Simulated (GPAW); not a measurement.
# Ti L₃ ELNES/XANES of TiSe2 (P-3m1) from DFT

Aim: the near-edge shape at the Ti L₃ edge of TiSe2 (P-3m1), and what the core hole does to it.

Main program and level: GPAW 26.7.0; X-ray absorption from dipole matrix elements to empty bands, plane-wave PAW LDA.

This is a report of a sequence of runs, with most program output left out.

### 1. The starting structure

The structure is trigonal, space group P-3m1 (No. 164). The conventional cell has a = 3.536 Å, b = 3.536 Å, c = 6.004 Å, α = 90.00°, β = 90.00°, γ = 120.00°. Se has 3 Ti at 2.55 Å nearest. Ti has 6 Se at 2.55 Å nearest. Farther neighbours and most contacts between anions are not listed.

As a file:

```cif
data_structure
_symmetry_space_group_name_H-M 'P-3m1'
_symmetry_Int_Tables_number 164
_cell_length_a 3.5360
_cell_length_b 3.5360
_cell_length_c 6.0040
_cell_angle_alpha 90.000
_cell_angle_beta 90.000
_cell_angle_gamma 120.000
_cell_volume 65.01
loop_
_atom_site_label
_atom_site_type_symbol
_atom_site_symmetry_multiplicity
_atom_site_Wyckoff_symbol
_atom_site_fract_x
_atom_site_fract_y
_atom_site_fract_z
_atom_site_occupancy
Se1 Se 2 d 0.66667 0.33333 0.74480 1
Ti1 Ti 1 a 0.00000 0.00000 0.00000 1
```

### 2. Ground state of the crystal

The ground state comes first: it tells whether the system has a gap, which decides how the excited electron is treated.

Contents of scf.py:

```python
import numpy as np
from ase import Atoms
from ase.parallel import parprint, paropen
from gpaw import GPAW, PW, FermiDirac, Mixer, MixerDif, setup_paths
from gpaw.test import gen
setup_paths.insert(0, '.')
gen('Ti', name='nch2p', xcname='LDA', corehole=(2, 1, 0), write_xml=True)
from gpaw.mpi import world
world.barrier()

atoms = Atoms('Se2Ti',
    cell=[[3.536, 0, 0],
     [-1.768, 3.06226583, 0],
     [0, 0, 6.004]],
    scaled_positions=[[0.66666667, 0.33333333, 0.7448],
     [0.33333333, 0.66666667, 0.2552],
     [0, 0, 0]],
    pbc=True)
atoms.calc = calc = GPAW(legacy_gpaw=True, mode=PW(430, force_complex_dtype=True), xc='LDA', setups={2: 'nch2p'},
    kpts={'size': (8, 8, 4), 'gamma': True}, occupations=FermiDirac(0.05),
    charge=0, mixer=Mixer(0.1, 5, 50), maxiter=150,
    convergence={'density': 0.0001, 'eigenstates': 1e-6}, txt='scf.txt')
energy = atoms.get_potential_energy() + calc.get_reference_energy()
ef = calc.get_fermi_level()
out = dict(energy=energy, fermi=ef, forces=atoms.get_forces().tolist())
parprint(f'all-electron energy {energy:.4f} eV, Fermi level {ef:.4f} eV')
ev = np.array([[calc.get_eigenvalues(k, s) for k in range(len(calc.get_ibz_k_points()))] for s in range(calc.get_number_of_spins())])
out['homo'], out['lumo'], out['counts'] = ev[ev < ef].max(), ev[ev > ef].min(), sorted(set((ev < ef).sum((0, 2)).tolist()))
out['filled'] = (ev[:, 0] < ef).sum(1).tolist()
import json
with paropen('out.json', 'w') as f:
    json.dump(out, f)
```

Launch:

```console
> OMP_NUM_THREADS=1 mpirun -n 4 gpaw python scf.py
```

Elapsed: 8.7 s, on 4 MPI ranks of Intel Xeon Platinum 8488C (Sapphire Rapids), shared host; peak memory 0.18 GiB; 33 s of CPU time.

The mesh shows no gap, so the system is treated as a metal and the core electron is put at the Fermi level (neutral cell).

### 3. Spectrum without a core hole, Ti atom 3

This cheap baseline ignores the attraction of the hole: it shows the absorber's empty states as they are in the ground state. The data set with a hole of occupation 0 only carries the core orbital.

The absorber has 6 Se at 2.55 Å (octahedral, site symmetry -3m).

Contents of xas.py:

```python
import numpy as np
from ase import Atoms
from ase.parallel import parprint, paropen
from gpaw import GPAW, PW, FermiDirac, Mixer, MixerDif, setup_paths
from gpaw.test import gen
setup_paths.insert(0, '.')
gen('Ti', name='nch2p', xcname='LDA', corehole=(2, 1, 0), write_xml=True)
from gpaw.mpi import world
world.barrier()

atoms = Atoms('Se2Ti',
    cell=[[3.536, 0, 0],
     [-1.768, 3.06226583, 0],
     [0, 0, 6.004]],
    scaled_positions=[[0.66666667, 0.33333333, 0.7448],
     [0.33333333, 0.66666667, 0.2552],
     [0, 0, 0]],
    pbc=True)
atoms.calc = calc = GPAW(legacy_gpaw=True, mode=PW(430, force_complex_dtype=True), xc='LDA', setups={2: 'nch2p'},
    kpts={'size': (11, 11, 6), 'gamma': True}, occupations=FermiDirac(0.1),
    charge=0, mixer=Mixer(0.1, 5, 50), maxiter=150,
    convergence={'density': 0.0001, 'eigenstates': 1e-6}, txt='scf.txt')
energy = atoms.get_potential_energy() + calc.get_reference_energy()
ef = calc.get_fermi_level()
out = dict(energy=energy, fermi=ef, forces=atoms.get_forces().tolist())
parprint(f'all-electron energy {energy:.4f} eV, Fermi level {ef:.4f} eV')
ev = np.array([[calc.get_eigenvalues(k, s) for k in range(len(calc.get_ibz_k_points()))] for s in range(calc.get_number_of_spins())])
out['homo'], out['lumo'], out['counts'] = ev[ev < ef].max(), ev[ev > ef].min(), sorted(set((ev < ef).sum((0, 2)).tolist()))
out['filled'] = (ev[:, 0] < ef).sum(1).tolist()

from ase.units import Ha
from gpaw.xas import dipole_matrix_elements
nb = int(calc.get_number_of_electrons() / 2) + 47
top, nb = nb, nb + 8 + nb // 12
nscf = calc.fixed_density(kpts={'size': (10, 10, 5), 'gamma': True}, nbands=nb,
    convergence={'bands': top, 'eigenstates': 5e-3}, maxiter=60, txt='nscf.txt')
cell = atoms.cell.array
ops = [cell.T @ U.T @ np.linalg.inv(cell.T) for U in nscf.wfs.kd.symmetry.op_scc]
E = np.arange(-25, 34, 0.1)
fwhm = np.interp(E, [4, 25], [0.9, 3.5])
Y, X, zero, highest = 0, 0, 1e9, 1e9
for spin in range(nscf.get_number_of_spins()):
    wfs = nscf.wfs
    mine = wfs.bd.get_slice()  # this rank's bands
    A = dipole_matrix_elements(wfs.setups[2])
    eps = np.zeros((wfs.kd.nibzkpts, nb))
    d = np.zeros((3, A.shape[1], wfs.kd.nibzkpts, nb), complex)
    for kpt in wfs.kpt_u:
        if kpt.s == spin and 2 in kpt.P_ani:
            eps[kpt.k, mine] = kpt.eps_n * Ha
            d[:, :, kpt.k, mine] = (kpt.weight * wfs.nspins / 2) ** 0.5 * np.inner(A, kpt.P_ani[2])
    world.sum(eps)
    world.sum(d)
    T = np.einsum('amkn,bmkn->abkn', d, d.conj()).real
    T = sum(np.einsum('ai,ijkn,bj->abkn', R, T, R) for R in ops) / len(ops)
    empty = eps > ef
    zero, highest = min(zero, eps[empty].min()), min(highest, eps[:, top - 1].min())
    lines = [(eps, T, empty)] if spin == 0 else lines + [(eps, T, empty)]
for eps, T, empty in lines:
    f = np.einsum('aakn->akn', T).reshape(3, -1)
    x = eps.ravel() - zero
    w = np.interp(x, E, fwhm) / 2.35482
    g = np.exp(-0.5 * ((E[:, None] - x) / w) ** 2) / (w * (2 * np.pi) ** 0.5)
    Y = Y + (f * empty.ravel()) @ g.T
    X = X + (f * ~empty.ravel()) @ g.T
out.update(E=E.round(2).tolist(), xas=Y.tolist(), xes=X.tolist(), zero=zero, valid=highest - zero, nk=len(eps), nb=nb)
for i in range(0, len(E), 10):
    parprint(f'{E[i]:7.2f}', *(f'{v:10.3e}' for v in Y[:, i]))
import json
with paropen('out.json', 'w') as f:
    json.dump(out, f)
```

Launch:

```console
> OMP_NUM_THREADS=1 mpirun -n 4 gpaw python xas.py
```

Run time: 30 s. Hardware: 4 MPI ranks; peak memory 0.3 GiB.

The Ti L₃ spectrum, Ti atom 3, no core hole (energy from the lowest empty level; intensity scaled to a mean of 1 over the first 20 eV; polarised curves are means over the symmetry-equivalent atoms):

| E (eV) | isotropic | ε ⊥ c | ε ∥ c |
| --- | --- | --- | --- |
| -2.00 | 0.00 | 0.00 | 0.00 |
| -1.25 | 0.00 | 0.00 | 0.00 |
| -0.50 | 0.17 | 0.15 | 0.20 |
| 0.25 | 1.97 | 1.81 | 2.29 |
| 1.00 | 4.69 | 5.07 | 3.95 |
| 1.75 | 4.86 | 5.04 | 4.48 |
| 2.50 | 2.49 | 2.26 | 2.96 |
| 3.25 | 3.99 | 3.79 | 4.39 |
| 4.00 | 1.25 | 1.20 | 1.34 |
| 4.75 | 0.04 | 0.04 | 0.04 |
| 5.50 | 0.07 | 0.08 | 0.05 |
| 6.25 | 0.20 | 0.22 | 0.15 |
| 7.00 | 0.33 | 0.36 | 0.28 |
| 7.75 | 0.43 | 0.46 | 0.38 |
| 8.50 | 0.55 | 0.59 | 0.48 |
| 9.25 | 0.63 | 0.65 | 0.59 |
| 10.00 | 0.52 | 0.50 | 0.55 |
| 10.75 | 0.45 | 0.43 | 0.50 |
| 11.50 | 0.46 | 0.44 | 0.48 |
| 12.25 | 0.42 | 0.42 | 0.43 |
| 13.00 | 0.35 | 0.36 | 0.34 |
| 13.75 | 0.31 | 0.32 | 0.28 |
| 14.50 | 0.30 | 0.31 | 0.29 |
| 15.25 | 0.33 | 0.33 | 0.33 |
| 16.00 | 0.36 | 0.36 | 0.38 |
| 16.75 | 0.38 | 0.38 | 0.39 |
| 17.50 | 0.38 | 0.38 | 0.39 |
| 18.25 | 0.37 | 0.38 | 0.37 |
| 19.00 | 0.37 | 0.38 | 0.37 |
| 19.75 | 0.38 | 0.38 | 0.37 |
| 20.50 | 0.38 | 0.38 | 0.38 |
| 21.25 | 0.36 | 0.36 | 0.37 |
| 22.00 | 0.35 | 0.34 | 0.36 |
| 22.75 | 0.34 | 0.33 | 0.35 |
| 23.50 | 0.34 | 0.33 | 0.34 |
| 24.25 | 0.34 | 0.34 | 0.34 |
| 25.00 | 0.35 | 0.35 | 0.35 |
| 25.75 | 0.36 | 0.36 | 0.36 |
| 26.50 | 0.36 | 0.36 | 0.36 |
| 27.25 | 0.36 | 0.36 | 0.37 |
| 28.00 | 0.36 | 0.36 | 0.37 |
| 28.75 | 0.36 | 0.36 | 0.36 |
| 29.50 | 0.36 | 0.37 | 0.36 |
| 30.25 | 0.37 | 0.37 | 0.36 |
| 31.00 | 0.37 | 0.38 | 0.35 |
| 31.75 | 0.37 | 0.38 | 0.35 |

Main maxima below 30 eV (height): 1.4 eV (6.16), 3.1 eV (4.06) and 9.1 eV (0.63). At an L edge the dipole rule selects empty d (and weakly s) states on the absorber, and the strong line at the onset measures the empty part of its d band. 2p–3d multiplets, which reshape such L edges, aren't in a one-electron spectrum.

The same matrix elements for filled bands give the Ti L₃ emission of Ti atom 3 (ground-state approximation; energy from the lowest empty level, largest value 1):

| E (eV) | emission |
| --- | --- |
| -24.00 | 0.00 |
| -23.25 | 0.00 |
| -22.50 | 0.00 |
| -21.75 | 0.00 |
| -21.00 | 0.00 |
| -20.25 | 0.00 |
| -19.50 | 0.00 |
| -18.75 | 0.00 |
| -18.00 | 0.00 |
| -17.25 | 0.00 |
| -16.50 | 0.00 |
| -15.75 | 0.00 |
| -15.00 | 0.00 |
| -14.25 | 0.00 |
| -13.50 | 0.01 |
| -12.75 | 0.02 |
| -12.00 | 0.02 |
| -11.25 | 0.00 |
| -10.50 | 0.00 |
| -9.75 | 0.00 |
| -9.00 | 0.00 |
| -8.25 | 0.00 |
| -7.50 | 0.00 |
| -6.75 | 0.00 |
| -6.00 | 0.00 |
| -5.25 | 0.05 |
| -4.50 | 0.18 |
| -3.75 | 0.21 |
| -3.00 | 0.52 |
| -2.25 | 0.98 |
| -1.50 | 0.46 |
| -0.75 | 0.27 |
| 0.00 | 0.12 |
| 0.75 | 0.01 |
| 1.50 | 0.00 |
| 2.25 | 0.00 |
| 3.00 | 0.00 |

Emission maxima: -2.4 eV (1.00).

### 4. Reference energy of the supercell

The photon energy needs a difference of total energies, so the cell and mesh of the coming hole run are first run without a hole.

scf.py, as its differences from that of step 2:

```diff
@@ -10,12 +10,18 @@
 
-atoms = Atoms('Se2Ti',
-    cell=[[3.536, 0, 0],
-     [-1.768, 3.06226583, 0],
-     [0, 0, 6.004]],
-    scaled_positions=[[0.66666667, 0.33333333, 0.7448],
-     [0.33333333, 0.66666667, 0.2552],
-     [0, 0, 0]],
+atoms = Atoms('Se6Ti3',
+    cell=[[0, 0, -6.004],
+     [5.304, -3.06226583, 0],
+     [-5.304, -3.06226583, 0]],
+    scaled_positions=[[0.2552, 0, 0.66666667],
+     [0.2552, 0.66666667, 0],
+     [0.2552, 0.33333333, 0.33333333],
+     [0.7448, 0.66666667, 0.66666667],
+     [0.7448, 0.33333333, 0],
+     [0.7448, 0, 0.33333333],
+     [0, 0, 0],
+     [0, 0.66666667, 0.33333333],
+     [0, 0.33333333, 0.66666667]],
     pbc=True)
-atoms.calc = calc = GPAW(legacy_gpaw=True, mode=PW(430, force_complex_dtype=True), xc='LDA', setups={2: 'nch2p'},
-    kpts={'size': (8, 8, 4), 'gamma': True}, occupations=FermiDirac(0.05),
+atoms.calc = calc = GPAW(legacy_gpaw=True, mode=PW(430, force_complex_dtype=True), xc='LDA', setups={6: 'nch2p'},
+    kpts={'size': (4, 5, 5), 'gamma': True}, occupations=FermiDirac(0.1),
     charge=0, mixer=Mixer(0.1, 5, 50), maxiter=150,
```

Launch:

```console
> OMP_NUM_THREADS=1 mpirun -n 4 gpaw python scf.py
```

Run time: 45 s. Hardware: 4 MPI ranks; peak memory 0.27 GiB.

Reference energy: -465682.321 eV with the cores included.

### 5. Spectrum with XCH, Ti atom 3

The holes are 6.0 Å apart. In GPAW the data set carries the hole's charge, so charge=0 means a charged cell and charge=-1 a neutral one. The excited electron is kept in the cell, where it fills the lowest empty states and screens the hole. After the field has converged, empty bands are computed with the density fixed and the dipole matrix elements are summed.

xas.py, as its differences from that of step 3:

```diff
@@ -6,3 +6,3 @@
 setup_paths.insert(0, '.')
-gen('Ti', name='nch2p', xcname='LDA', corehole=(2, 1, 0), write_xml=True)
+gen('Ti', name='fch2p', xcname='LDA', corehole=(2, 1, 1), write_xml=True)
 from gpaw.mpi import world
@@ -10,13 +10,19 @@
 
-atoms = Atoms('Se2Ti',
-    cell=[[3.536, 0, 0],
-     [-1.768, 3.06226583, 0],
-     [0, 0, 6.004]],
-    scaled_positions=[[0.66666667, 0.33333333, 0.7448],
-     [0.33333333, 0.66666667, 0.2552],
-     [0, 0, 0]],
+atoms = Atoms('Se6Ti3',
+    cell=[[0, 0, -6.004],
+     [5.304, -3.06226583, 0],
+     [-5.304, -3.06226583, 0]],
+    scaled_positions=[[0.2552, 0, 0.66666667],
+     [0.2552, 0.66666667, 0],
+     [0.2552, 0.33333333, 0.33333333],
+     [0.7448, 0.66666667, 0.66666667],
+     [0.7448, 0.33333333, 0],
+     [0.7448, 0, 0.33333333],
+     [0, 0, 0],
+     [0, 0.66666667, 0.33333333],
+     [0, 0.33333333, 0.66666667]],
     pbc=True)
-atoms.calc = calc = GPAW(legacy_gpaw=True, mode=PW(430, force_complex_dtype=True), xc='LDA', setups={2: 'nch2p'},
-    kpts={'size': (11, 11, 6), 'gamma': True}, occupations=FermiDirac(0.1),
-    charge=0, mixer=Mixer(0.1, 5, 50), maxiter=150,
+atoms.calc = calc = GPAW(legacy_gpaw=True, mode=PW(430, force_complex_dtype=True), xc='LDA', setups={6: 'fch2p'},
+    kpts={'size': (4, 5, 5), 'gamma': True}, occupations=FermiDirac(0.1),
+    charge=-1, mixer=Mixer(0.1, 5, 50), maxiter=150,
     convergence={'density': 0.0001, 'eigenstates': 1e-6}, txt='scf.txt')
@@ -32,5 +38,5 @@
 from gpaw.xas import dipole_matrix_elements
-nb = int(calc.get_number_of_electrons() / 2) + 47
+nb = int(calc.get_number_of_electrons() / 2) + 134
 top, nb = nb, nb + 8 + nb // 12
-nscf = calc.fixed_density(kpts={'size': (10, 10, 5), 'gamma': True}, nbands=nb,
+nscf = calc.fixed_density(kpts={'size': (5, 6, 6), 'gamma': True}, nbands=nb,
     convergence={'bands': top, 'eigenstates': 5e-3}, maxiter=60, txt='nscf.txt')
@@ -38,3 +44,3 @@
 ops = [cell.T @ U.T @ np.linalg.inv(cell.T) for U in nscf.wfs.kd.symmetry.op_scc]
-E = np.arange(-25, 34, 0.1)
+E = np.arange(-6, 34, 0.1)
 fwhm = np.interp(E, [4, 25], [0.9, 3.5])
@@ -44,3 +50,3 @@
     mine = wfs.bd.get_slice()  # this rank's bands
-    A = dipole_matrix_elements(wfs.setups[2])
+    A = dipole_matrix_elements(wfs.setups[6])
     eps = np.zeros((wfs.kd.nibzkpts, nb))
@@ -48,5 +54,5 @@
     for kpt in wfs.kpt_u:
-        if kpt.s == spin and 2 in kpt.P_ani:
+        if kpt.s == spin and 6 in kpt.P_ani:
             eps[kpt.k, mine] = kpt.eps_n * Ha
-            d[:, :, kpt.k, mine] = (kpt.weight * wfs.nspins / 2) ** 0.5 * np.inner(A, kpt.P_ani[2])
+            d[:, :, kpt.k, mine] = (kpt.weight * wfs.nspins / 2) ** 0.5 * np.inner(A, kpt.P_ani[6])
     world.sum(eps)
```

Launch:

```console
> OMP_NUM_THREADS=1 mpirun -n 4 gpaw python xas.py
```

Wall time 2.7 min (4 MPI ranks); peak memory 0.57 GiB; 11 min of CPU time.

The Ti L₃ spectrum, Ti atom 3, excited-electron core hole (neutral cell) (energy from the lowest empty level; intensity scaled to a mean of 1 over the first 20 eV; polarised curves are means over the symmetry-equivalent atoms):

| E (eV) | isotropic | ε ⊥ c | ε ∥ c |
| --- | --- | --- | --- |
| -2.0 | 0.00 | 0.00 | 0.00 |
| -1.4 | 0.00 | 0.00 | 0.00 |
| -0.8 | 0.22 | 0.20 | 0.25 |
| -0.2 | 3.27 | 3.08 | 3.65 |
| 0.4 | 6.78 | 7.00 | 6.33 |
| 1.0 | 5.05 | 5.73 | 3.69 |
| 1.6 | 3.56 | 3.40 | 3.88 |
| 2.2 | 4.49 | 4.05 | 5.38 |
| 2.8 | 2.96 | 2.76 | 3.35 |
| 3.4 | 0.83 | 0.81 | 0.87 |
| 4.0 | 0.17 | 0.17 | 0.18 |
| 4.6 | 0.01 | 0.01 | 0.01 |
| 5.2 | 0.03 | 0.03 | 0.02 |
| 5.8 | 0.10 | 0.11 | 0.07 |
| 6.4 | 0.21 | 0.24 | 0.16 |
| 7.0 | 0.32 | 0.35 | 0.27 |
| 7.6 | 0.40 | 0.43 | 0.35 |
| 8.2 | 0.49 | 0.52 | 0.43 |
| 8.8 | 0.59 | 0.62 | 0.53 |
| 9.4 | 0.57 | 0.58 | 0.55 |
| 10.0 | 0.47 | 0.45 | 0.51 |
| 10.6 | 0.43 | 0.40 | 0.48 |
| 11.2 | 0.43 | 0.41 | 0.45 |
| 11.8 | 0.42 | 0.41 | 0.43 |
| 12.4 | 0.37 | 0.38 | 0.37 |
| 13.0 | 0.33 | 0.33 | 0.31 |
| 13.6 | 0.30 | 0.31 | 0.27 |
| 14.2 | 0.29 | 0.30 | 0.27 |
| 14.8 | 0.30 | 0.30 | 0.30 |
| 15.4 | 0.33 | 0.32 | 0.34 |
| 16.0 | 0.36 | 0.35 | 0.37 |
| 16.6 | 0.38 | 0.37 | 0.39 |
| 17.2 | 0.39 | 0.38 | 0.39 |
| 17.8 | 0.38 | 0.38 | 0.38 |
| 18.4 | 0.37 | 0.38 | 0.37 |
| 19.0 | 0.37 | 0.38 | 0.36 |
| 19.6 | 0.38 | 0.38 | 0.37 |
| 20.2 | 0.38 | 0.38 | 0.38 |
| 20.8 | 0.37 | 0.37 | 0.38 |
| 21.4 | 0.36 | 0.35 | 0.37 |
| 22.0 | 0.35 | 0.34 | 0.36 |
| 22.6 | 0.34 | 0.34 | 0.35 |
| 23.2 | 0.34 | 0.34 | 0.35 |
| 23.8 | 0.34 | 0.34 | 0.35 |
| 24.4 | 0.35 | 0.35 | 0.35 |
| 25.0 | 0.36 | 0.36 | 0.36 |
| 25.6 | 0.36 | 0.36 | 0.36 |
| 26.2 | 0.37 | 0.37 | 0.37 |
| 26.8 | 0.37 | 0.37 | 0.37 |
| 27.4 | 0.37 | 0.37 | 0.37 |
| 28.0 | 0.37 | 0.37 | 0.37 |
| 28.6 | 0.37 | 0.37 | 0.37 |
| 29.2 | 0.37 | 0.37 | 0.37 |
| 29.8 | 0.37 | 0.38 | 0.37 |
| 30.4 | 0.38 | 0.38 | 0.36 |
| 31.0 | 0.38 | 0.39 | 0.36 |
| 31.6 | 0.38 | 0.39 | 0.36 |

Main maxima below 30 eV (height): 0.4 eV (6.78), 2.3 eV (4.53) and 9.0 eV (0.60). 

The total-energy difference is 456.00 eV. Two terms are added: -1.48 eV, since the hole is spin-paired here and a spin-polarised one costs that much less in the free atom (computed apart); −2.13 eV, a third of the tabulated L₂–L₃ splitting, since the scalar-relativistic hole is their mean. The photon energy is then 452.39 eV. The tabulated edge of the element is 453.8 eV. The functional leaves an error of a few eV in such absolute values.

### 6. What the core hole does

Both curves are counted from their own zero, so only the shift of weight within the empty states shows.

| E (eV) | no hole | XCH |
| --- | --- | --- |
| -2.0 | 0.00 | 0.00 |
| -1.0 | 0.01 | 0.05 |
| 0.0 | 1.14 | 5.05 |
| 1.0 | 4.69 | 5.05 |
| 2.0 | 3.16 | 4.11 |
| 3.0 | 3.95 | 2.05 |
| 4.0 | 1.25 | 0.17 |
| 5.0 | 0.03 | 0.02 |
| 6.0 | 0.15 | 0.13 |
| 7.0 | 0.33 | 0.32 |
| 8.0 | 0.46 | 0.45 |
| 9.0 | 0.63 | 0.60 |
| 10.0 | 0.52 | 0.47 |
| 11.0 | 0.45 | 0.42 |
| 12.0 | 0.44 | 0.41 |
| 13.0 | 0.35 | 0.33 |
| 14.0 | 0.30 | 0.29 |
| 15.0 | 0.32 | 0.31 |
| 16.0 | 0.36 | 0.36 |
| 17.0 | 0.38 | 0.38 |
| 18.0 | 0.38 | 0.38 |
| 19.0 | 0.37 | 0.37 |
| 20.0 | 0.38 | 0.38 |
| 21.0 | 0.37 | 0.37 |
| 22.0 | 0.35 | 0.35 |
| 23.0 | 0.34 | 0.34 |
| 24.0 | 0.34 | 0.35 |
| 25.0 | 0.35 | 0.36 |
| 26.0 | 0.36 | 0.37 |
| 27.0 | 0.36 | 0.37 |
| 28.0 | 0.36 | 0.37 |
| 29.0 | 0.36 | 0.37 |
| 30.0 | 0.37 | 0.37 |
| 31.0 | 0.37 | 0.38 |
| 32.0 | 0.37 | 0.38 |

With each curve scaled to its own mean, the area from −2 to 6 eV with the hole is 16.5 against 14.7, and the centre of weight from −1 to 20 eV moves by -0.8 eV; the shape changes all the same, by 67 % r.m.s.

### 7. Outcome

* absorber and edge: Ti L₃, atom 3 of the ground-state input (counted from 1)
* surroundings: 6 Se at 2.55 Å (octahedral, site symmetry -3m)
* highest intensity below 24 eV: 0.4 eV above the zero, height 6.78
* photon energy of the zero, with the added terms: 452.4 eV (raw 456.0 eV; uncertain by a few eV)

What this shows: The Ti L₃ edge of atom 3, with 6 Se at 2.55 Å (octahedral, site symmetry -3m), has its highest intensity of the first 24 eV at 0.4 eV above the zero, near 453 eV in photon energy (uncertain by a few eV), 6.8 times the mean level of the first 20 eV (Gaussian full width 0.9 eV up to 4 eV, rising linearly to 3.5 eV at 25 eV). With each curve scaled to its own mean, the area from −2 to 6 eV with the hole is 16.5 against 14.7, and the centre of weight from −1 to 20 eV moves by -0.8 eV; the shape changes all the same, by 67 % r.m.s. At the Ti L₃ edge of atom 3 polarisation matters most near 0.8 eV, where the curves differ by 2.2 on this scale. One-electron theory leaves out the 2p–3d multiplets that shape measured L edges of 3d elements, and the L₂ edge isn't added. The unit cell's mesh shows no gap over 0.35 eV. That is right for a metallic compound; for a small-gap or correlated insulator it would be the fault of the functional or of the assumed magnetic order, and the hole would be screened too well. The holes are only 6.0 Å apart, so the shape is probably not converged with cell size; no larger cell was run here. The structure is a published determination, not relaxed.

[Logs are printed without paths, hosts, clocks, repeated set-up lines and the standing remarks that a program may print on its own settings, such as how far it seeks lower states.]

[Hosts, paths, dates, database ids (printed as entryN), source tags and the programs' standing remarks are cut or masked in the printed files.]

[Lists of maxima count a maximum above −3 eV only where it reaches 4 % of the highest in the window and stands out from its surroundings by 2 % of it (1.5 % where it reaches 55 %); shoulders and weaker maxima are passed over, and of the rest the first, up to two pre-edge ones and the few strongest are named.]
